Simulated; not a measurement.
# FeSi: which magnetic order is lowest

Aim: find out whether FeSi carries moments, and which collinear order costs least.

Main program and level: unnamed code; PBEsol; plane-wave spin-polarised DFT, collinear, default PAW files, self-consistent single point.

### 1. Starting point

The structure is cubic, space group P2_13 (No. 198). Conventional cell: a = 4.486 Å, b = 4.486 Å, c = 4.486 Å, α = 90.00°, β = 90.00°, γ = 90.00°. Nearest to Fe lie 7 Si at 2.30 to 2.52 Å. Nearest to Si lie 7 Fe at 2.30 to 2.52 Å. Farther neighbours are not listed.

Structure file:

```cif
data_structure
_symmetry_space_group_name_H-M 'P 1'
_symmetry_Int_Tables_number 1
_cell_length_a 4.4860
_cell_length_b 4.4860
_cell_length_c 4.4860
_cell_angle_alpha 90.000
_cell_angle_beta 90.000
_cell_angle_gamma 90.000
_cell_volume 90.28
loop_
_atom_site_label
_atom_site_type_symbol
_atom_site_fract_x
_atom_site_fract_y
_atom_site_fract_z
_atom_site_occupancy
Fe1 Fe 0.86309 0.63691 0.36309 1
Fe2 Fe 0.63691 0.36309 0.86309 1
Fe3 Fe 0.36309 0.86309 0.63691 1
Fe4 Fe 0.13691 0.13691 0.13691 1
Si5 Si 0.15870 0.34130 0.65870 1
Si6 Si 0.34130 0.65870 0.15870 1
Si7 Si 0.65870 0.15870 0.34130 1
Si8 Si 0.84130 0.84130 0.84130 1
```

### 2. Order 1, typed as ferro ++++

The first start has every moment pointing the same way.

input.yaml reads:

```yaml
crystal:
  lattice:
    - [4.486, 0.0, 0.0]
    - [0.0, 4.486, 0.0]
    - [0.0, 0.0, 4.486]
  atoms:
    - { symbol: Fe, position: [0.86308769, 0.63691231, 0.36308769], spin: 2.8 }
    - { symbol: Fe, position: [0.63691231, 0.36308769, 0.86308769], spin: 2.8 }
    - { symbol: Fe, position: [0.36308769, 0.86308769, 0.63691231], spin: 2.8 }
    - { symbol: Fe, position: [0.13691231, 0.13691231, 0.13691231], spin: 2.8 }
    - { symbol: Si, position: [0.15869827, 0.34130173, 0.65869827] }
    - { symbol: Si, position: [0.34130173, 0.65869827, 0.15869827] }
    - { symbol: Si, position: [0.65869827, 0.15869827, 0.34130173] }
    - { symbol: Si, position: [0.84130173, 0.84130173, 0.84130173] }
magnetization:
  spin_polarized: true
kpoints:
  mp_grid: { grid: [8, 8, 8] }
hamiltonian:
  xc: pbesol
scf:
  occupations: { method: fermi_dirac, width: 0.1 }
  lower_state_search: "off"
checkpoint:
  write: ground.run
  compress: false
  write_wavefunctions: false
  write_every: 100000
```

Launch:

```console
$ dft run input.yaml --threads 8 --pin off --max-ram 15360MiB --backend cpu --events-out ev --progress --plain --runs-dir out
```

Numbers of over 12 decimals in the logs are rounded to 6 here.

What it wrote:

```text
Engine: dft, aarch64-unknown-linux-gnu
Pseudopotentials: kind: paw
Pseudopotential: Fe, paw, valence charge 16, recommended cutoff 420 eV (normal), Fe.paw
Pseudopotential: Si, paw, valence charge 4, recommended cutoff 420 eV (normal), Si.paw
Functional definition: PBEsol
  exchange = pbesol_x
  correlation = pbesol_c
Crystal: 8 atoms, lattice volume = 90.277 Å³
Basis set: ecut = 420 eV, 1791 PW (Γ)
Bands: 55, of which v1, the nominal top of the filled ones, is band 40 counted from 1 (39 counted from 0)
Symmetry: 12 space group operations
Space group: P213 (ITA 198), of the structure as read, at distance tolerance 4.5e-5 Å
Magnetic group: BNS 198.9 (UNI 1511), of the structure as read, at distance tolerance 4.5e-5 Å
k-points: 45 of 512 (time reversal used)
Non-local potential: Fe, projectors of the file, l = 0: 3, l = 1: 2, l = 2: 3, l = 3: 1
Non-local potential: Si, projectors of the file, l = 0: 2, l = 1: 2, l = 2: 2
PAW form: soft (Blöchl's): semilocal exchange-correlation on the pseudo side does not see the compensation charge
PAW frozen core: Fe, regenerated for the run's functional, and the local potential with it (the file was generated under x = pbe(κ = 0.804, μ = 0.219515), c = pbe(β = 0.066725))
PAW frozen core: Si, regenerated for the run's functional, and the local potential with it (the file was generated under x = pbe(κ = 0.804, μ = 0.219515), c = pbe(β = 0.066725))
PAW one-centre angular grid: Fe, 590 points (default); XC on 64 Gauss nodes
PAW one-centre angular grid: Si, 110 points (default); XC on 64 Gauss nodes
Initial density: superposition of atomic densities (chi_scale 0.1, normalization cell)
Starting moments: Σ|m| = 11.2 μB on 4 of 8 sites
Initial wavefunctions: pseudopotential atomic-orbital guess
Functional: x = pbesol(κ = 0.804, μ = 0.123457), c = pbesol(β = 0.046)
SCF iter   1: F=—  HF=-20285.650031 eV  |F-HF|=—  |Δ(HF+E_count)|=         —  Δρ=9.23e-2 (↑9.23e-2 ↓9.20e-2)  dr2=3.08e0  dr2_m=6.55e0  M=5.308 μB ∫|m|=6.799 μB  β_m=0.30  ethr=3.10e-3  ⟨swp⟩=7.3  Hψ=19527  notcnv=0  defer=3
preconditioner: auto → Kerker (q_TF=auto, 2.674 Å⁻¹)  [metal: Δε(μ)=0.022 eV  Ē_g=7.929 eV  σ=0.100 eV  W_gap=0.05  n_scr=26 (ndim 8)  ℏωp=27.1 eV  f_vac=0.000  D(μ)=6.28/eV (n_scr^D=80)]
spin=Collinear: Kerker preconditioning applied to the charge; magnetization (m = ρ↑ − ρ↓) channel mixes plain (no charge-response kernel on spin).
SCF iter   2: F=—  HF=-20285.908909 eV  |F-HF|=—  |Δ(HF+E_count)|=   2.59e-1  Δρ=8.29e-2 (↑8.29e-2 ↓6.65e-2)  dr2=1.72e0  dr2_m=4.29e0  M=4.911 μB ∫|m|=6.421 μB  β_m=0.30  ethr=3.10e-3  ⟨swp⟩=2.0  Hψ=6572  notcnv=0  defer=331
SCF iter   3: F=—  HF=-20285.744799 eV  |F-HF|=—  |Δ(HF+E_count)|=   1.64e-1  Δρ=5.70e-2 (↑5.70e-2 ↓5.66e-2)  dr2=4.00e-1  dr2_m=2.61e0  M=4.660 μB ∫|m|=6.141 μB  β_m=0.30  ethr=2.15e-3  ⟨swp⟩=2.8  Hψ=7518  notcnv=0  defer=332
SCF iter   4: F=—  HF=-20285.875041 eV  |F-HF|=—  |Δ(HF+E_count)|=   1.30e-1  Δρ=4.51e-2 (↑4.32e-2 ↓4.51e-2)  dr2=9.63e-3  dr2_m=1.61e0  M=4.479 μB ∫|m|=5.907 μB  β_m=0.30  ethr=4.99e-4  ⟨swp⟩=2.0  Hψ=7796  notcnv=0  defer=332
SCF iter   5: F=—  HF=-20286.020664 eV  |F-HF|=—  |Δ(HF+E_count)|=   1.46e-1  Δρ=3.73e-2 (↑3.52e-2 ↓3.73e-2)  dr2=7.67e-3  dr2_m=1.09e0  M=4.295 μB ∫|m|=5.650 μB  β_m=0.30  ethr=1.20e-5  ⟨swp⟩=2.3  Hψ=9078  notcnv=0  defer=323
SCF iter   6: F=—  HF=-20286.120016 eV  |F-HF|=—  |Δ(HF+E_count)|=   9.94e-2  Δρ=2.97e-2 (↑2.94e-2 ↓2.97e-2)  dr2=4.80e-4  dr2_m=7.22e-1  M=4.168 μB ∫|m|=5.449 μB  β_m=0.30  ethr=9.58e-6  ⟨swp⟩=2.1  Hψ=7248  notcnv=0  defer=309
SCF iter   7: F=—  HF=-20286.183968 eV  |F-HF|=—  |Δ(HF+E_count)|=   6.40e-2  Δρ=2.44e-2 (↑2.42e-2 ↓2.44e-2)  dr2=4.23e-4  dr2_m=4.89e-1  M=4.059 μB ∫|m|=5.269 μB  β_m=0.30  ethr=6.00e-7  ⟨swp⟩=2.3  Hψ=8593  notcnv=0  defer=309
SCF iter   8: F=—  HF=-20286.225871 eV  |F-HF|=—  |Δ(HF+E_count)|=   4.19e-2  Δρ=2.03e-2 (↑2.03e-2 ↓2.01e-2)  dr2=1.23e-4  dr2_m=3.38e-1  M=3.961 μB ∫|m|=5.109 μB  β_m=0.30  ethr=5.28e-7  ⟨swp⟩=2.2  Hψ=8548  notcnv=0  defer=309
SCF iter   9: F=—  HF=-20286.254517 eV  |F-HF|=—  |Δ(HF+E_count)|=   2.86e-2  Δρ=1.73e-2 (↑1.72e-2 ↓1.73e-2)  dr2=3.55e-4  dr2_m=2.45e-1  M=3.862 μB ∫|m|=4.957 μB  β_m=0.30  ethr=1.54e-7  ⟨swp⟩=2.9  Hψ=8979  notcnv=0  defer=309
Mixer restart at iter 9: flushing history
spin-set hold released at iteration 9 (site moments contracting): the magnetisation degrees of freedom join the quasi-Newton model from the next iteration; the mixer history was flushed
[...]
SCF iter  17: F=—  HF=-20286.404981 eV  |F-HF|=—  |Δ(HF+E_count)|=   1.22e-3  Δρ=9.12e-4 (↑9.12e-4 ↓8.95e-4)  dr2=7.43e-5  dr2_m=5.83e-4  M=0.474 μB ∫|m|=0.616 μB  β_m=0.88  ethr=1.54e-7  ⟨swp⟩=2.8  Hψ=8807  notcnv=0  defer=295
SCF iter  18: F=—  HF=-20286.407183 eV  |F-HF|=—  |Δ(HF+E_count)|=   2.20e-3  Δρ=1.74e-3 (↑1.21e-3 ↓1.74e-3)  dr2=1.66e-3  dr2_m=9.55e-5  M=0.023 μB ∫|m|=0.037 μB  β_m=0.59  ethr=9.29e-8  ⟨swp⟩=3.0  Hψ=10677  notcnv=0  defer=295  recentre
SCF iter  19: F=—  HF=-20286.406384 eV  |F-HF|=—  |Δ(HF+E_count)|=   7.99e-4  Δρ=7.22e-4 (↑3.76e-4 ↓7.22e-4)  dr2=2.29e-4  dr2_m=4.90e-5  M=0.170 μB ∫|m|=0.222 μB  β_m=0.79  ethr=9.29e-8  ⟨swp⟩=2.6  Hψ=9346  notcnv=0  defer=285
SCF iter  20: F=—  HF=-20286.406496 eV  |F-HF|=—  |Δ(HF+E_count)|=   1.12e-4  Δρ=6.02e-4 (↑3.61e-4 ↓6.02e-4)  dr2=1.75e-4  dr2_m=2.29e-5  M=0.112 μB ∫|m|=0.146 μB  β_m=0.88  ethr=9.29e-8  ⟨swp⟩=2.4  Hψ=8498  notcnv=0  defer=285
SCF iter  21: F=—  HF=-20286.406547 eV  |F-HF|=—  |Δ(HF+E_count)|=   5.10e-5  Δρ=3.24e-4 (↑2.45e-4 ↓3.24e-4)  dr2=1.39e-4  dr2_m=1.41e-6  M=0.023 μB ∫|m|=0.030 μB  β_m=0.65  ethr=9.29e-8  ⟨swp⟩=2.6  Hψ=8781  notcnv=0  defer=285
SCF iter  22: F=—  HF=-20286.406528 eV  |F-HF|=—  |Δ(HF+E_count)|=   1.93e-5  Δρ=1.79e-4 (↑1.33e-4 ↓1.79e-4)  dr2=2.03e-5  dr2_m=6.98e-7  M=0.018 μB ∫|m|=0.023 μB  β_m=0.83  ethr=9.29e-8  ⟨swp⟩=2.1  Hψ=5834  notcnv=0  defer=285
SCF iter  23: F=—  HF=-20286.406522 eV  |F-HF|=—  |Δ(HF+E_count)|=   5.83e-6  Δρ=3.10e-5 (↑2.86e-5 ↓3.10e-5)  dr2=6.50e-7  dr2_m=9.70e-8  M=0.006 μB ∫|m|=0.007 μB  β_m=0.91  ethr=2.54e-8  ⟨swp⟩=2.4  Hψ=7116  notcnv=0  defer=285
iter 24 did not close the SCF: its close was put off for a magnetic moment that had not settled (scf_convergence_deferred on its scf_iter line)
SCF iter  24: F=-20286.406522 eV  HF=-20286.406522 eV  |F-HF|=3.63e-8  |Δ(HF+E_count)|=   4.27e-8  Δρ=5.26e-6 (↑5.26e-6 ↓2.62e-6)  dr2=3.88e-8  dr2_m=2.19e-9  M=0.001 μB ∫|m|=0.001 μB  β_m=0.96  ethr=1.25e-10  ⟨swp⟩=1.6  Hψ=14106  notcnv=0
SCF iter  25: F=-20286.406522 eV  HF=-20286.406522 eV  |F-HF|=1.39e-9  |Δ(HF+E_count)|=   2.58e-9  Δρ=9.77e-7 (↑9.77e-7 ↓6.14e-7)  dr2=1.69e-9  dr2_m=6.56e-11  M=-0.000 μB ∫|m|=0.000 μB  ethr=4.85e-11  ⟨swp⟩=1.0  Hψ=13290  notcnv=0
WARN: the starting moments were not kept: the SCF closed with an absolute magnetisation of 1.9e-4 μB, where they sum to 11.2 μB in size (4 sites). That is at most 0.1 of that sum. Measured as dr2_m measures the in/out step, that magnetisation stands 1.3e-8 eV from none, at or under the dr2_threshold of 1.0e-7 eV: it is no larger than a step whose dr2_m would equal this threshold. The system may hold no moment; this S [...]
SCF 1 converged in 25 iterations: F = -20286.406522 eV  dr2 = 1.69e-9
  greatest PAW one-centre occupation: 1.000 electrons in one spin orbital (limit 2), on the Fe atom at site 2 (counted from 0), in its partial waves of l = 1
SCF converged after 25 iterations
Magnetization: -0.0002 μB (39.9999 up, 40.0001 down)
Absolute magnetization: 0.0002 μB (∫|ρ↑−ρ↓|, with the PAW one-centre terms)
Spin contamination: 0.0000 ħ² per cell (⟨S²⟩ above its minimum at these occupations)
Per-site moments (μB) at R_I (Å): [(-4.2140673240022785e-5, 0.947466), (-4.214067324012859e-5, 0.947466), (-4.2140673240169464e-5, 0.947466), (-4.214067323989422e-5, 0.947466), (2.1787493872368945e-6, 0.947466), (2.1787493870721483e-6, 0.947466), (2.1787493872865907e-6, 0.947466), (2.1787493874835704e-6, 0.947466)]
Free energy (F): -20286.406522 eV
Harris-Foulkes:  -20286.406522 eV  (|F-HF|=1.39e-9)
Internal energy: -20286.176433 eV  (E = F + TS)
E sigma→0 (E₀):  -20286.291478 eV
Entropy (-TS):   -0.230089 eV (-28.761 meV/atom)
Fermi energy:    16.139275 eV
--- Per-component energies (eV) ---
  E_band       = -836.833499
  E_kinetic    = 1605.318178
  E_local      = -10622.942217  (includes V_loc(G=0)·N_el)
  E_nonlocal   = 959.463873
  E_hartree    = 4611.272706
  E_xc         = -702.585322
  E_vxc        = -813.503930  (∫ρ·V_xc dr)
  E_paw        = -7327.154797  (= ΣΔE_a)
  E_vpaw       = -1187.713098  (= ΣTr[D̂ρ^β])
  E_aug_tail   = 0.003619  (compensation charges beyond the density's cutoff)
  E_ewald      = -8810.395522
  E_core_change = 0.843049  (= ΣΔE_core)
  E_smearing   = -0.230089  (= −TS)
  E_closure    = 0.000000  (closes the sum)
  Σ components = -20286.406522   (vs F -20286.406522, Δ=0.00e0)
```

The job ended after 17 s (8 threads of Arm Neoverse V1, shared host; peak memory 0.67 GiB; 2.1 min of CPU time).

The site moment vanishes on all atoms.

The run ends non-magnetic by the rule used here (no moment over 0.15 μB; the largest is 0.000).

### 3. Start 2: antiferro ++−−

Opposed moments come next; the k mesh has the same density, so that energies compare.

Edit input.yaml of step 2 so:

```diff
@@ -8,4 +8,4 @@
     - { symbol: Fe, position: [0.63691231, 0.36308769, 0.86308769], spin: 2.8 }
-    - { symbol: Fe, position: [0.36308769, 0.86308769, 0.63691231], spin: 2.8 }
-    - { symbol: Fe, position: [0.13691231, 0.13691231, 0.13691231], spin: 2.8 }
+    - { symbol: Fe, position: [0.36308769, 0.86308769, 0.63691231], spin: -2.8 }
+    - { symbol: Fe, position: [0.13691231, 0.13691231, 0.13691231], spin: -2.8 }
     - { symbol: Si, position: [0.15869827, 0.34130173, 0.65869827] }
```

What it wrote:

```text
[...]
Crystal: 8 atoms, lattice volume = 90.277 Å³
Basis set: ecut = 420 eV, 1791 PW (Γ)
Bands: 55, of which v1, the nominal top of the filled ones, is band 40 counted from 1 (39 counted from 0)
Symmetry: 2 space group operations
[...]
k-points: 170 of 512 (time reversal used)
[...]
Starting moments: Σ|m| = 11.2 μB on 4 of 8 sites
Starting magnetic order: altermagnet, d-wave, planar spin-momentum locking; spin-degenerate planes through Γ normal to [0 1 0], [1 0 0] of the run's lattice
[...]
SCF iter   1: F=—  HF=-20285.483625 eV  |F-HF|=—  |Δ(HF+E_count)|=         —  Δρ=9.03e-2 (↑9.03e-2 ↓9.03e-2)  dr2=2.97e0  dr2_m=6.18e0  M=0.000 μB ∫|m|=6.686 μB  β_m=0.30  ethr=3.10e-3  ⟨swp⟩=5.2  Hψ=69137  notcnv=0  defer=505
[...]
SCF iter  29: F=-20286.406522 eV  HF=-20286.406522 eV  |F-HF|=6.84e-10  |Δ(HF+E_count)|=  4.73e-11  Δρ=4.83e-7 (↑4.83e-7 ↓4.63e-7)  dr2=6.32e-10  dr2_m=2.27e-11  M=0.000 μB ∫|m|=0.000 μB  ethr=1.00e-12  ⟨swp⟩=1.0  Hψ=48982  notcnv=0
[...]
SCF 1 converged in 29 iterations: F = -20286.406522 eV  dr2 = 6.32e-10
[...]
SCF converged after 29 iterations
Magnetization: 0.0000 μB (40.0000 up, 40.0000 down)
Absolute magnetization: 0.0000 μB (∫|ρ↑−ρ↓|, with the PAW one-centre terms)
[...]
Per-site moments (μB) at R_I (Å): [(7.701377241417449e-6, 0.947466), (7.701377241240417e-6, 0.947466), (1.197198177956963e-5, 0.947466), (1.1971981779575826e-5, 0.947466), (-6.887373133048698e-7, 0.947466), (-6.887373133703427e-7, 0.947466), (-4.530574064325972e-7, 0.947466), (-4.530574061478285e-7, 0.947466)]
Free energy (F): -20286.406522 eV
[...]
Internal energy: -20286.176434 eV  (E = F + TS)
E sigma→0 (E₀):  -20286.291478 eV
Entropy (-TS):   -0.230088 eV (-28.761 meV/atom)
Fermi energy:    16.139281 eV
[...]
```

The job ended after 71 s (8 threads; peak memory 1.4 GiB).

The site moment vanishes on all atoms.

The run ends non-magnetic by the rule used here (no moment over 0.15 μB; the largest is 0.000).

### 4. Order 3, typed as antiferro q=(0,0,1/2) +−+−+−+−

Wavevectors q are in fractions of the reciprocal vectors of the first cell as typed.

This order needs a doubled cell of 16 atoms.

input.yaml reads:

```yaml
crystal:
  lattice:
    - [4.486, 0.0, 0.0]
    - [0.0, 4.486, 0.0]
    - [0.0, 0.0, 8.972]
  atoms:
    - { symbol: Fe, position: [0.86308769, 0.63691231, 0.181543845], spin: 2.8 }
    - { symbol: Fe, position: [0.86308769, 0.63691231, 0.681543845], spin: -2.8 }
    - { symbol: Fe, position: [0.63691231, 0.36308769, 0.431543845], spin: 2.8 }
    - { symbol: Fe, position: [0.63691231, 0.36308769, 0.931543845], spin: -2.8 }
    - { symbol: Fe, position: [0.36308769, 0.86308769, 0.318456155], spin: 2.8 }
    - { symbol: Fe, position: [0.36308769, 0.86308769, 0.818456155], spin: -2.8 }
    - { symbol: Fe, position: [0.13691231, 0.13691231, 0.068456155], spin: 2.8 }
    - { symbol: Fe, position: [0.13691231, 0.13691231, 0.568456155], spin: -2.8 }
    - { symbol: Si, position: [0.15869827, 0.34130173, 0.329349135] }
    - { symbol: Si, position: [0.15869827, 0.34130173, 0.829349135] }
    - { symbol: Si, position: [0.34130173, 0.65869827, 0.079349135] }
    - { symbol: Si, position: [0.34130173, 0.65869827, 0.579349135] }
    - { symbol: Si, position: [0.65869827, 0.15869827, 0.170650865] }
    - { symbol: Si, position: [0.65869827, 0.15869827, 0.670650865] }
    - { symbol: Si, position: [0.84130173, 0.84130173, 0.420650865] }
    - { symbol: Si, position: [0.84130173, 0.84130173, 0.920650865] }
magnetization:
  spin_polarized: true
kpoints:
  mp_grid: { grid: [8, 8, 4] }
hamiltonian:
  xc: pbesol
scf:
  occupations: { method: fermi_dirac, width: 0.1 }
  lower_state_search: "off"
checkpoint:
  write: ground.run
  compress: false
  write_wavefunctions: false
  write_every: 100000
```

What it wrote:

```text
[...]
Crystal: 16 atoms, lattice volume = 180.554 Å³
Basis set: ecut = 420 eV, 3541 PW (Γ)
Bands: 110, of which v1, the nominal top of the filled ones, is band 80 counted from 1 (79 counted from 0)
[... 1 set-up line as in the run before ...]
[...]
k-points: 90 of 256 (time reversal used)
[...]
Starting moments: Σ|m| = 22.4 μB on 8 of 16 sites
[...]
Free energy (F): -40572.813044 eV
[...]
Internal energy: -40572.352867 eV  (E = F + TS)
E sigma→0 (E₀):  -40572.582956 eV
Entropy (-TS):   -0.460178 eV (-28.761 meV/atom)
Fermi energy:    16.139279 eV
[...]
[key lines of the parts left out:]
SCF converged after 30 iterations
Magnetization: 0.0000 μB (80.0000 up, 80.0000 down)
```

Elapsed: 91 s, on 8 threads; peak memory 2.4 GiB.

The site moment vanishes on all atoms.

The run ends non-magnetic by the rule used here (no moment over 0.15 μB; the largest is 0.000).

### 5. Start 4: antiferro q=(0,1/2,1/2) +−+−+−+−

The density is converged from the given moments; the state reached depends on that start.

This order needs a doubled cell of 16 atoms.

This run holds the same structure in another cell (b 4.486 → 8.972 Å, c 8.972 → 6.344 Å, α 90.0 → 45.0°).

input.yaml reads:

```yaml
crystal:
  lattice:
    - [4.486, 0.0, 0.0]
    - [0.0, 8.972, 0.0]
    - [0.0, 4.486, 4.486]
  atoms:
    - { symbol: Fe, position: [0.86308769, 0.13691231, 0.36308769], spin: 2.8 }
    - { symbol: Fe, position: [0.86308769, 0.63691231, 0.36308769], spin: -2.8 }
    - { symbol: Fe, position: [0.63691231, 0.75, 0.86308769], spin: 2.8 }
    - { symbol: Fe, position: [0.63691231, 0.25, 0.86308769], spin: -2.8 }
    - { symbol: Fe, position: [0.36308769, 0.11308769, 0.63691231], spin: 2.8 }
    - { symbol: Fe, position: [0.36308769, 0.61308769, 0.63691231], spin: -2.8 }
    - { symbol: Fe, position: [0.13691231, 0.0, 0.13691231], spin: 2.8 }
    - { symbol: Fe, position: [0.13691231, 0.5, 0.13691231], spin: -2.8 }
    - { symbol: Si, position: [0.15869827, 0.84130173, 0.65869827] }
    - { symbol: Si, position: [0.15869827, 0.34130173, 0.65869827] }
    - { symbol: Si, position: [0.34130173, 0.25, 0.15869827] }
    - { symbol: Si, position: [0.34130173, 0.75, 0.15869827] }
    - { symbol: Si, position: [0.65869827, 0.90869827, 0.34130173] }
    - { symbol: Si, position: [0.65869827, 0.40869827, 0.34130173] }
    - { symbol: Si, position: [0.84130173, 0.0, 0.84130173] }
    - { symbol: Si, position: [0.84130173, 0.5, 0.84130173] }
magnetization:
  spin_polarized: true
kpoints:
  mp_grid: { grid: [8, 4, 8] }
hamiltonian:
  xc: pbesol
scf:
  occupations: { method: fermi_dirac, width: 0.1 }
  lower_state_search: "off"
checkpoint:
  write: ground.run
  compress: false
  write_wavefunctions: false
  write_every: 100000
```

What it wrote:

```text
[...]
Crystal: 16 atoms, lattice volume = 180.554 Å³
Basis set: ecut = 420 eV, 3531 PW (Γ)
Bands: 110, of which v1, the nominal top of the filled ones, is band 80 counted from 1 (79 counted from 0)
Symmetry: 1 space group operations
[...]
k-points: 132 of 256 (time reversal used)
[...]
Starting moments: Σ|m| = 22.4 μB on 8 of 16 sites
[...]
Free energy (F): -40572.813039 eV
[...]
Internal energy: -40572.352863 eV  (E = F + TS)
E sigma→0 (E₀):  -40572.582951 eV
Entropy (-TS):   -0.460176 eV (-28.761 meV/atom)
Fermi energy:    16.139283 eV
[...]
[key lines of the parts left out:]
SCF converged after 47 iterations
Magnetization: 0.0000 μB (80.0000 up, 80.0000 down)
```

Wall time 2.8 min (8 threads); peak memory 3.1 GiB; 22 min of CPU time.

The run ends non-magnetic by the rule used here (no moment over 0.15 μB; the largest is 0.000).

### 6. Results

| Property | Result |
| --- | --- |
| lowest state found | non-magnetic |
| starts that kept a moment | 0 of 4 |

None of the 4 starts keeps a moment, so these runs find no magnetism at this level; orders in larger cells may still exist. The runs' energies spread over under 0.001 meV an atom.

**Limits.** Only 1 distinct collinear end states were compared; further patterns, canted and longer-period orders are not in the ranking. The cell is a database entry; whether it is the phase that this substance takes at low temperature was not checked, so the results belong to this structure alone. The program's own search for lower states was off in the run that this rests on.

[Logs and program files are shortened in this print: banners, set-up blocks, solver, clock and traceback lines can be left out without a mark of their own.]

[Logs are printed without paths, hosts, clocks, repeated set-up lines and the standing remarks that a program may print on its own settings, such as how far it seeks lower states.]

[Hosts, paths, dates, database ids (printed as entryN), source tags and the programs' standing remarks are cut or masked in the printed files.]

[Where a cell is said to come from a database of computed structures, the database is the Materials Project.]
